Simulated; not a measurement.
Rows from a G0W0 calculation on InS (Pnnm) (G0W0 on LDA, plane waves, PAW; 4×2×4 mesh, 474 empty bands, screening to 108 eV), in eV. Spin-orbit coupling is left out.

The database entry behind the starting cell differs from later determinations by our own check (old, unrefined inner coordinates), so it need not match the best structure at ambient conditions.

```
row      Σx     Σc     Vxc     Z
  A  -16.80   1.17  -15.43  0.75
  B  -15.84   1.42  -14.19  0.74
  C  -11.49  -3.11  -15.00  0.76
  D   -9.14  -3.82  -13.43  0.77
```

Question: Which rows are filled states and which are empty ones, and how can one tell?

Filled: A and B. Empty: C and D. The sign of Σc tells: for a filled state bare exchange, which holds its interaction with itself, lies below Vxc (Σx − Vxc is -1.4 eV or lower here) and screening gives part back as a positive Σc. For an empty state Σx lies above Vxc (+3.5 eV or more) and the Coulomb hole leaves Σc negative.

Run time: 28 s on 1 × NVIDIA H100 80GB HBM3 (shared by up to 6 runs) with 3 threads of AMD EPYC 7R13 (Zen 3), shared host (G0W0, LDA, InS, 8 atoms, k-mesh 4×2×4, cutoff 420 eV, 474 empty bands, screening cutoff 108 eV, contour deformation).

[Paths, hosts, dates, memory and timing lines, banners, echoed tables and standing remarks are left out of the program output.]

[Logs are printed without paths, hosts, clocks, repeated set-up lines and the standing remarks that a program may print on its own settings, such as how far it seeks lower states.]

[Runs of the session that timed out or met a known fault of the program may be left out.]

[Cells called generated may have been cut or substituted from an entry of the Crystallography Open Database or the Materials Project.]

[Hosts, paths, dates, database ids (printed as entryN), source tags and the programs' standing remarks are cut or masked in the printed files.]
